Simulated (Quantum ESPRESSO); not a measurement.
# C (Diamond): pressure against volume, fitted and tested on a withheld row

System: C (Diamond), 2 C in the cell, space group Fd-3m. From the study “C (Diamond): from strain to phonon shift”.

Method: DFT PBE, scalar-relativistic, plane waves, PseudoDojo norm-conserving pseudopotentials (Quantum ESPRESSO 7.5). Settings shared by all rows: cutoff 90 Ry, 12×12×12 k-mesh, fixed occupations, SCF threshold 1.00e-12 Ry.

Each row is one run; the cell is scaled evenly and the fractional positions agree within 0.0002.

Computed values, one withheld (times on 4 MPI ranks of Arm Neoverse V2, shared host):

| volume (Å³/atom) | pressure (GPa) | time |
| --- | --- | --- |
| 5.3565 | 29.99 | 1.9 s |
| 5.5275 | ? | 2 s |
| 5.6985 | 0.00 | 2.1 s |
| 5.8694 | -12.10 | 2.1 s |
| 6.0404 | -22.61 | 2.1 s |

Choose a law, fit it, and give the withheld pressure (volume = 5.5275 Å³/atom).

**Law.** The bulk modulus is B = −dP/d ln V, and it changes with volume, so the pressure is fitted as a parabola in u = ln(V/5.6985). In symbols, P = c0 + c1 u + c2 u², with pressure in GPa.

**Fit.** Least squares on 4 rows gives c0 = 0.020631, c1 = -434.739 and c2 = 798.61.

| volume (Å³/atom) | u | computed | fit | computed − fit |
| --- | --- | --- | --- | --- |
| 5.3565 | -0.061892 | 29.99 | 29.987 | 0.003 |
| 5.6985 | 0 | 0.00 | 0.021 | -0.021 |
| 5.8694 | 0.029549 | -12.10 | -12.128 | 0.028 |
| 6.0404 | 0.058267 | -22.61 | -22.599 | -0.011 |

At V = 5.6985, where u = 0, the slope gives B = −dP/d ln V = 435 GPa. The fit crosses zero pressure at u = 4.8e-5, V = 5.699 Å³/atom.

**Prediction.** At volume = 5.5275 Å³/atom, u = -0.030467, so the law predicts 14.007 GPa. The computed value is 13.93 GPa, 0.077 below the prediction (0.6 % of it). The row lies between fitted rows, so this is an interpolation.

[Hosts, paths, dates, database ids (printed as entryN), source tags and the programs' standing remarks are cut or masked in the printed files.]
